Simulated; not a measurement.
# SnO2 (P4_2/mnm): V_O, q = +1

One charge state (+1) of a vacancy in SnO2 (P4_2/mnm), run in a cell of 216 host atoms with 1 O taken out.

Method: plane-wave PAW DFT, PBEsol; relaxation and single points of a defect supercell at fixed charge in a uniform background.

### 1. Starting point

The cell holds 215 atoms: 72 Sn and 143 O. Its edges and angles: a = 17.246 Å, b = 17.246 Å, c = 13.485 Å, α = 54.1°, β = 54.1°, γ = 71.8°. It derives from SnO2 (space group P4_2/mnm). Nearest the centre at fractional (0.500, 0.500, 0.597): Sn112 at 2.07 Å, Sn109 at 2.07 Å, Sn98 at 2.07 Å, O106 at 2.61 Å, O44 at 2.92 Å, O90 at 2.92 Å, O113 at 2.92 Å, O115 at 2.92 Å. The cell carries charge +1.

The host's dielectric constants go in as inputs: (4.60, 4.60, 4.91) for the electrons alone, (13.48, 13.48, 10.42) with the ions, computed on the host (DFPT, PBEsol).

The cell's shortest repeat is 13.5 Å.

The run is spin-polarised, with the moment locked to 1 μB.

### 2. Relaxation, PBEsol

Random displacements of about 0.04 Å break the site symmetry at the start, so that the relaxation can reach a distorted minimum if there is one. Forces are taken at the zone centre alone. The cell holds 1 electron fewer than the neutral one, with a uniform background that keeps it neutral on the whole. The electron count is odd, so at least one spin is unpaired; this run locks the moment at 1 μB.

Contents of qp1_M1.relax/input.yaml:

```yaml
crystal:
  lattice:
    - [0.0, 4.76781182, 3.21190266]
    - [4.76781182, 0.0, 3.21190266]
    - [4.76781182, 4.76781182, 0.0]
  atoms:
    - { symbol: Sn, position: [0.25, 0.25, 0.25] }
    - { symbol: Sn, position: [0.75, 0.75, 0.75] }
    - { symbol: Sn, position: [0.0, 0.0, 0.0] }
    - { symbol: Sn, position: [0.5, 0.5, 0.5] }
    - { symbol: O, position: [0.056272, 0.443728, 0.75] }
    - { symbol: O, position: [0.556272, 0.943728, 0.25] }
    - { symbol: O, position: [0.443728, 0.056272, 0.75] }
    - { symbol: O, position: [0.943728, 0.556272, 0.25] }
    - { symbol: O, position: [0.0, 0.0, 0.306272] }
    - { symbol: O, position: [0.5, 0.5, 0.806272] }
    - { symbol: O, position: [0.0, 0.0, 0.693728] }
    - { symbol: O, position: [0.5, 0.5, 0.193728] }
  supercell: [3, 3, 2]
  defects: [{ vacancy: 119 }]
total_charge: 1
basis:
  ecutwfc: 420
  xc_grid: 2
hamiltonian:
  xc: pbesol
  pseudopotentials: { kind: paw, paw: { folder: soft_1 }, xc_functional: pbe }
kpoints:
  mp_grid: { grid: [1, 1, 1] }
magnetization:
  spin_polarized: true
  initial_magnetization: 1
  spin_locking: { lock_magnetization: hard }
scf:
  occupations: { method: fixed }
  max_iter: 60
output:
  forces: true
  charged_corrections:
    epsilon: [4.6, 4.6, 4.91]
    static_epsilon: [13.48, 13.48, 10.42]
    defect_position: [0.5, 0.5, 0.596864]
relax:
  f_tol: 0.02
  max_steps: 60
  random_displacement: { amplitude: 0.04, seed: 6177 }
checkpoint:
  write: "../qp1_M1.relax.run"
  compress: false
  write_wavefunctions: true
  write_every: 100000
```

Command:

```bash
$ dft run input.yaml --threads 32 --pin off --max-ram 84787MiB --backend cuda --events-out ev --progress --plain --runs-dir out --max-vram 78GiB
```

Numbers of over 12 decimals in the logs are rounded to 6 here.

What it wrote:

```text
[... repeated set-up lines and file paths are left out, and long positions are rounded to six places ...]
Engine: dft, aarch64-unknown-linux-gnu
Pseudopotentials: kind: paw
Pseudopotential: Sn, paw, valence charge 14, recommended cutoff 420 eV (normal), soft_1/Sn.paw
Pseudopotential: O, paw, valence charge 6, recommended cutoff 420 eV (normal), soft_1/O.paw
Functional definition: PBEsol
  exchange = pbesol_x
  correlation = pbesol_c
[...]
Crystal: 215 atoms, lattice volume = 2628.470 Å³
Basis set: ecut = 420 eV, 51347 PW (Γ), exchange–correlation on 240×240×192 points (8 copies of the dense FFT grid, shifted against one another)
Bands: 1148, of which v1, the nominal top of the filled ones, is band 933 counted from 1 (932 counted from 0)
Symmetry: 1 space group operations
k-points: 1
Non-local potential: Sn, projectors of the file, l = 0: 2, l = 1: 2, l = 2: 2, l = 3: 1
Non-local potential: O, projectors of the file, l = 0: 2, l = 1: 2, l = 2: 1
PAW form: soft (Blöchl's): semilocal exchange-correlation on the pseudo side does not see the compensation charge
PAW frozen core: Sn, regenerated for the run's functional, and the local potential with it (the file was generated under x = pbe(κ = 0.804, μ = 0.219515), c = pbe(β = 0.066725))
PAW frozen core: O, regenerated for the run's functional, and the local potential with it (the file was generated under x = pbe(κ = 0.804, μ = 0.219515), c = pbe(β = 0.066725))
PAW one-centre angular grid: Sn, 590 points (default); XC on 64 Gauss nodes
PAW one-centre angular grid: O, 110 points (default); XC on 64 Gauss nodes
Initial density: superposition of atomic densities (chi_scale 0.1, normalization cell, long waves kept (reshape's long-wave potential 0.23 eV rms))
Starting moments: Σ|m| = 1 μB on 215 of 215 sites
Initial wavefunctions: pseudopotential atomic-orbital guess
[...]
Functional: x = pbesol(κ = 0.804, μ = 0.123457), c = pbesol(β = 0.046)
SCF iter   1: F=—  HF=-508622.431982 eV  |Δ(HF+E_count)|=         —  Δρ=3.50e-2 (↑3.46e-2 ↓3.50e-2)  dr2=9.42e1  dr2_m=2.53e-2  M=1.000 μB ∫|m|=1.014 μB  Hψ=7384
preconditioner: auto → Resta (q_TF=auto, 2.577 Å⁻¹)  ε∞=3.5  [insulator: Δε(μ)=0.655 eV  Ē_g=19.799 eV  n_scr=752 (ndim 8)  ℏωp=31.3 eV  f_vac=0.000  ε∞_Penn≈3.5]
spin=Collinear: Resta preconditioning applied to the charge; magnetization (m = ρ↑ − ρ↓) channel mixes plain (no charge-response kernel on spin).
SCF iter   2: F=—  HF=-508608.118790 eV  |Δ(HF+E_count)|=    1.43e1  Δρ=2.32e-2 (↑2.29e-2 ↓2.32e-2)  dr2=3.69e1  dr2_m=1.71e-2  M=1.000 μB ∫|m|=1.022 μB  Hψ=2493
[...]
SCF iter  10: F=-508601.142707 eV  HF=-508601.142706 eV  |Δ(HF+E_count)|=   6.81e-7  Δρ=3.57e-6 (↑3.53e-6 ↓3.57e-6)  dr2=1.39e-6  dr2_m=2.29e-9  M=1.000 μB ∫|m|=1.074 μB  Hψ=5119
SCF 1 converged in 10 iterations: F = -508601.142707 eV  dr2 = 1.39e-6
  greatest PAW one-centre occupation: 0.997 electrons in one spin orbital (limit 2), on the Sn atom at site 98 (counted from 0), in its partial waves of l = 2
relax step   1: F+E_penalty+E_count = -508601.14270698 eV  Δ(F+E_penalty+E_count) = +0.000e0 eV  max|allowed force component| = 1.874e0 eV/Å  Δτ_max = 0.0000 Å  (10 SCF iters, dr2 threshold 1.00e-5 eV, accepted)
[... the SCF cycles and remarks between the steps are left out from here to the last step ...]
relax step   2: F+E_penalty+E_count = -508604.21822853 eV  Δ(F+E_penalty+E_count) = -3.076e0 eV  max|allowed force component| = 7.017e-1 eV/Å  Δτ_max = 0.1443 Å  (7 SCF iters, dr2 threshold 1.00e-4 eV, accepted)
relax step   3: F+E_penalty+E_count = -508604.90442157 eV  Δ(F+E_penalty+E_count) = -6.862e-1 eV  max|allowed force component| = 1.517e-1 eV/Å  Δτ_max = 0.0984 Å  (7 SCF iters, dr2 threshold 3.08e-5 eV, accepted)
relax step   4: F+E_penalty+E_count = -508604.92629528 eV  Δ(F+E_penalty+E_count) = -2.187e-2 eV  max|allowed force component| = 4.283e-2 eV/Å  Δτ_max = 0.0273 Å  (7 SCF iters, dr2 threshold 1.44e-6 eV, accepted)
[...]
SCF iter   1: F=—  HF=-508604.920654 eV  |Δ(HF+E_count)|=         —  Δρ=1.45e-4 (↑1.43e-4 ↓1.45e-4)  dr2=8.77e-4  dr2_m=1.96e-6  M=1.000 μB ∫|m|=1.076 μB  Hψ=5117
[...]
SCF iter   2: F=—  HF=-508604.920537 eV  |Δ(HF+E_count)|=   1.17e-4  Δρ=9.82e-5 (↑9.77e-5 ↓9.82e-5)  dr2=3.93e-4  dr2_m=1.01e-6  M=1.000 μB ∫|m|=1.076 μB  Hψ=2666
SCF iter   3: F=—  HF=-508604.920474 eV  |Δ(HF+E_count)|=   6.33e-5  Δρ=1.90e-5 (↑1.89e-5 ↓1.90e-5)  dr2=2.53e-5  dr2_m=3.15e-8  M=1.000 μB ∫|m|=1.076 μB  Hψ=3660
SCF iter   4: F=—  HF=-508604.927164 eV  |Δ(HF+E_count)|=   6.69e-3  Δρ=8.45e-6 (↑8.45e-6 ↓8.30e-6)  dr2=6.68e-6  dr2_m=6.39e-9  M=1.000 μB ∫|m|=1.076 μB  Hψ=3743
SCF iter   5: F=—  HF=-508604.927163 eV  |Δ(HF+E_count)|=   3.12e-7  Δρ=3.13e-6 (↑3.10e-6 ↓3.13e-6)  dr2=1.00e-6  dr2_m=5.88e-10  M=1.000 μB ∫|m|=1.076 μB  Hψ=3743
SCF iter   6: F=—  HF=-508604.927163 eV  |Δ(HF+E_count)|=   8.00e-8  Δρ=1.25e-6 (↑1.25e-6 ↓1.24e-6)  dr2=1.53e-7  dr2_m=5.84e-11  M=1.000 μB ∫|m|=1.076 μB  Hψ=3743
SCF iter   7: F=-508604.927163 eV  HF=-508604.927163 eV  |Δ(HF+E_count)|=   6.34e-9  Δρ=4.44e-7 (↑4.44e-7 ↓4.43e-7)  dr2=1.99e-8  dr2_m=8.62e-12  M=1.000 μB ∫|m|=1.076 μB  Hψ=4958
SCF 5 converged in 7 iterations: F = -508604.927163 eV  dr2 = 1.99e-8
relax step   5: F+E_penalty+E_count = -508604.92716343 eV  Δ(F+E_penalty+E_count) = -8.681e-4 eV  max|allowed force component| = 9.403e-3 eV/Å  Δτ_max = 0.0059 Å  (7 SCF iters, accepted)
[...]
NSCF: frozen V_eff on 1 k-points
the band table was solved once a step of the walk had ended and its energy, with any forces and stress, was formed, with the checks that follow a solve (10817 applications of the Hamiltonian). They found nothing against the state; [...]
SCF converged after 7 iterations
Stability checked in part: among states of this total moment the steps that led to this state did not find it unstable. No probe was made; neither looks for a lower state of another moment (fixed_total_moment; see scf.lower_state_search)
Magnetization: 1.0000 μB (933.0000 up, 932.0000 down)
Absolute magnetization: 1.0566 μB (∫|ρ↑−ρ↓|, with the PAW one-centre terms)
Spin contamination: 0.0002 ħ² per cell (⟨S²⟩ above its minimum at these occupations)
Per-site moments (μB) at R_I (Å): [(0.00221458, 0.848677), (0.00254893, 0.847081), (0.00208251, 0.851031), [... 6 left out ...]
Free energy (F): -508604.927163 eV
Harris-Foulkes:  -508604.927163 eV  (|F-HF|=6.23e-9)
Internal energy: -508604.927163 eV  (E = F + TS)
E sigma→0 (E₀):  -508604.927163 eV
Fermi energy:    9.865379 (↑ 9.865379, ↓ 9.119763) eV
--- Per-component energies (eV) ---
  E_band       = -4875.921945
  E_kinetic    = 36365.355558
  E_local      = -115649.041366  (includes V_loc(G=0)·N_el)
  E_nonlocal   = 18159.372802
  E_hartree    = 52436.024732
  E_xc         = -19008.262376
  E_vxc        = -18688.751077  (∫ρ·V_xc dr)
  E_paw        = -332090.708731  (= ΣΔE_a)
  E_vpaw       = -29935.048724  (= ΣTr[D̂ρ^β])
  E_aug_tail   = 0.139274  (compensation charges beyond the density's cutoff)
  E_ewald      = -148843.361674
  E_core_change = 25.554619  (= ΣΔE_core)
  E_smearing   = -0.000000  (= −TS)
  E_closure    = -0.000000  (closes the sum)
  E_deformation_potential = 17.484927  (in the stress; not in F)
  Σ components = -508604.927163   (vs F -508604.927163, Δ=0.00e0)
--- Forces (eV/Å), atoms counted from 1 ---
  atom   1  Sn    -0.00026268     0.00067228    -0.00127209
  atom   2  Sn    -0.00076296    -0.00150701     0.00167410
  [... 4 atoms left out ...]
  [... 209 more lines of this table ...]
  max |Σ_I F_I| component: 4.26e-5 eV/Å
--- Charged-cell corrections in eV (Makov–Payne, q = +1.000 e, ε = [13.480, 13.480, 10.420]) ---
  F (periodic)     = -508604.927163  (uncorrected; the corrections below are reported, never added to it)
  E_corr1          = +0.119633  (monopole, q²α_M/2ε̄L, of the cell on which ε is isotropic)
  F Makov-Payne    = -508604.807530  (F + E_corr1; no measured alignment; for a localised charge, not one spread in a band: unchecked)
  no potential alignment in this run, which stands beside a crystal: run the host's input off dft write-host-input, and read the two finished runs by dft place-levels (neither reads a slab, a wire or a sheet, whose cell leaves a vacuum)
--- Band table (eV) ---
  k-point 0 ↑: bands = ["-12.1650", "-12.1583", "-12.0925", "-12.0836", "-12.0146", "-11.9520", "-11.8423", "-11.8061", "-11.8018", [... rest cut ...]
  k-point 0 ↓: bands = ["-12.1578", "-12.1526", "-12.0858", "-12.0770", "-12.0103", "-11.9473", "-11.8394", "-11.8023", "-11.7987", [... rest cut ...]
--- Relaxed structure (5 steps of the walk, 5 accepted, 0 SCFs on fresh bases) ---
  F+E_penalty+E_count = -508604.92716343 eV   max|allowed force component| = 9.403e-3 eV/Å
  atoms:
    - { symbol: Sn, position: [0.081801, 0.081604, 0.126466] }
    - { symbol: Sn, position: [0.249840, 0.249624, 0.372518] }
    [... 4 atoms left out ...]
  [... 209 more lines of this table ...]
```

The job ended after 16 s (1 × NVIDIA GB200 with 32 threads of Arm Neoverse V2, shared host; peak memory 4.4 GiB).

The steps of the relaxation:

```tsv
step	energy less that of the first step (eV)	largest force component (eV/Å)
1	0.0000	1.8744
2	-3.0755	0.7017
3	-3.7617	0.1517
4	-3.7836	0.0428
5	-3.7845	0.0094
```

The atoms that moved most (Å, from the sites as typed, ahead of the random displacement, the mean shift of all atoms taken out):

```tsv
atom	dx	dy	dz	length
Sn109	-0.107	-0.107	-0.155	0.217
Sn98	-0.107	-0.107	0.154	0.216
Sn112	0.148	0.148	0.001	0.209
O106	0.095	0.094	0.000	0.134
O113	-0.095	-0.064	0.051	0.126
O117	-0.036	-0.037	-0.115	0.126
O115	-0.064	-0.095	0.051	0.125
O200	-0.037	-0.037	0.114	0.125
```

The largest force component ends at 0.0094 eV/Å, within the tolerance of 0.02 eV/Å. The energy fell by 3.78 eV, counted from the randomly displaced start.

The atoms nearest to the centre after the run:

```tsv
atom	distance (Å)
Sn112	2.273
Sn98	2.285
Sn109	2.287
O106	2.480
O113	2.805
O114	2.806
O115	2.808
O116	2.809
O44	2.852
O126	2.852
O172	2.855
O90	2.855
```

### 3. Single point on the relaxed structure

Contents of qp1_M1.gamma/input.yaml:

```yaml
crystal:
  checkpoint: "../qp1_M1.relax.run"
  host: checkpoint
total_charge: 1
basis:
  ecutwfc: 420
  xc_grid: 2
hamiltonian:
  xc: pbesol
  pseudopotentials: { kind: paw, paw: { folder: soft_1 }, xc_functional: pbe }
kpoints:
  mp_grid: { grid: [1, 1, 1] }
magnetization:
  spin_polarized: true
  initial_magnetization: 1
  spin_locking: { lock_magnetization: hard }
scf:
  occupations: { method: fixed }
  max_iter: 60
output:
  forces: true
  charged_corrections:
    epsilon: [4.6, 4.6, 4.91]
    static_epsilon: [13.48, 13.48, 10.42]
    defect_position: [0.5, 0.5, 0.596864]
  eigenvalues: true
checkpoint:
  read: "../qp1_M1.relax.run"
  write: "../qp1_M1.gamma.run"
  compress: false
  write_wavefunctions: false
  write_every: 100000
```

What it wrote:

```text
[...]
crystal.checkpoint: the structure is that of <dir>, a `relax` run, at its step 5: its result, under pbesol at a charge of 1 e; 215 atoms read, 0 with a starting moment; crystal.structure_sha256 for this input is
[...]
device memory: the entry about to start is reckoned to put 15.3 GiB on a device that reports 171.4 GiB free (of which the cap on the GPU budget leaves the run 78.0 GiB)
GPU FFT provider: cuFFT
GPU libraries: cuBLAS 13.8.1, cuFFT 12.4.0, cuSOLVER 12.3.2
GPU matrix products: emulated (plane waves: as basis.precision tells), large ones in fixed point in workspaces of 1.00 GiB
Crystal: 215 atoms, lattice volume = 2628.470 Å³
Basis set: ecut = 420 eV, 51347 PW (Γ), exchange–correlation on 240×240×192 points (8 copies of the dense FFT grid, shifted against one another)
Bands: 1148, of which v1, the nominal top of the filled ones, is band 933 counted from 1 (932 counted from 0)
Symmetry: 1 space group operations
[...]
k-points: 1
[...]
Stability of the state it starts from, as read at its close in the collinear treatment: not read negative (Ritz values of 1 − χ₀K, real part plus size of imaginary part, from 1.1 to 1.4, by its mixing steps under no symmetry); [...]
Starting moments: Σ|m| = 1 μB on 215 of 215 sites; this step starts from the density that it was given
[...]
GPU buffer pool allocated for 1382400 grid points (all kernels)
GPU transforms: local potential and band sums: pruned to the plane-wave sphere, on 120×120×90
[...]
SCF iter   1: F=—  HF=-508604.927163 eV  |Δ(HF+E_count)|=         —  Δρ=4.45e-7 (↑4.45e-7 ↓4.44e-7)  dr2=2.00e-8  dr2_m=8.95e-12  M=1.000 μB ∫|m|=1.076 μB  Hψ=5611
[...]
SCF iter   2: F=-508604.927163 eV  HF=-508604.927163 eV  |Δ(HF+E_count)|=   3.43e-9  Δρ=3.08e-7 (↑3.08e-7 ↓3.07e-7)  dr2=1.04e-8  dr2_m=5.59e-12  M=1.000 μB ∫|m|=1.076 μB  Hψ=4165
SCF 1 converged in 2 iterations: F = -508604.927163 eV  dr2 = 1.04e-8
[...]
SCF converged after 2 iterations
[...]
Magnetization: 1.0000 μB (933.0000 up, 932.0000 down)
Absolute magnetization: 1.0566 μB (∫|ρ↑−ρ↓|, with the PAW one-centre terms)
[...]
Per-site moments (μB) at R_I (Å): [(0.00221459, 0.848677), (0.00254893, 0.847081), (0.00208251, 0.851031), [... 6 left out ...]
Free energy (F): -508604.927163 eV
[...]
Internal energy: -508604.927163 eV  (E = F + TS)
E sigma→0 (E₀):  -508604.927163 eV
Fermi energy:    9.865379 (↑ 9.865379, ↓ 9.119763) eV
[...]
--- Forces (eV/Å), atoms counted from 1 ---
  atom   1  Sn    -0.00026263     0.00067307    -0.00127760
  atom   2  Sn    -0.00076142    -0.00150571     0.00167501
  [... 4 atoms left out ...]
  [... 209 more lines of this table ...]
  max |Σ_I F_I| component: 3.24e-5 eV/Å
[...]
F Makov-Payne    = n/a  (the rows are of the electrons' constant alone; dft place-levels tells what screens the charge)
[...]
--- Band table (eV) ---
[...]
```

Run time: 4 s. Hardware: 1 × NVIDIA GB200 with 32 threads; peak memory 2.8 GiB.

The largest moments in the atoms' spheres: O106 0.01, Sn98 0.01, Sn109 0.01, Sn112 0.00, Sn100 0.00, O202 0.00 μB.

[end of part 1 of 2]

[Logs are printed without paths, hosts, clocks, repeated set-up lines and the standing remarks that a program may print on its own settings, such as how far it seeks lower states.]

[Hosts, paths, dates, database ids (printed as entryN), source tags and the programs' standing remarks are cut or masked in the printed files.]

[A defect's name tells the site on which it was built; relaxed atoms can leave that site.]

[For some hosts the program warned that the k-mesh of the response run may be too coarse for force constants and the static dielectric constant; such warnings are not shown here.]
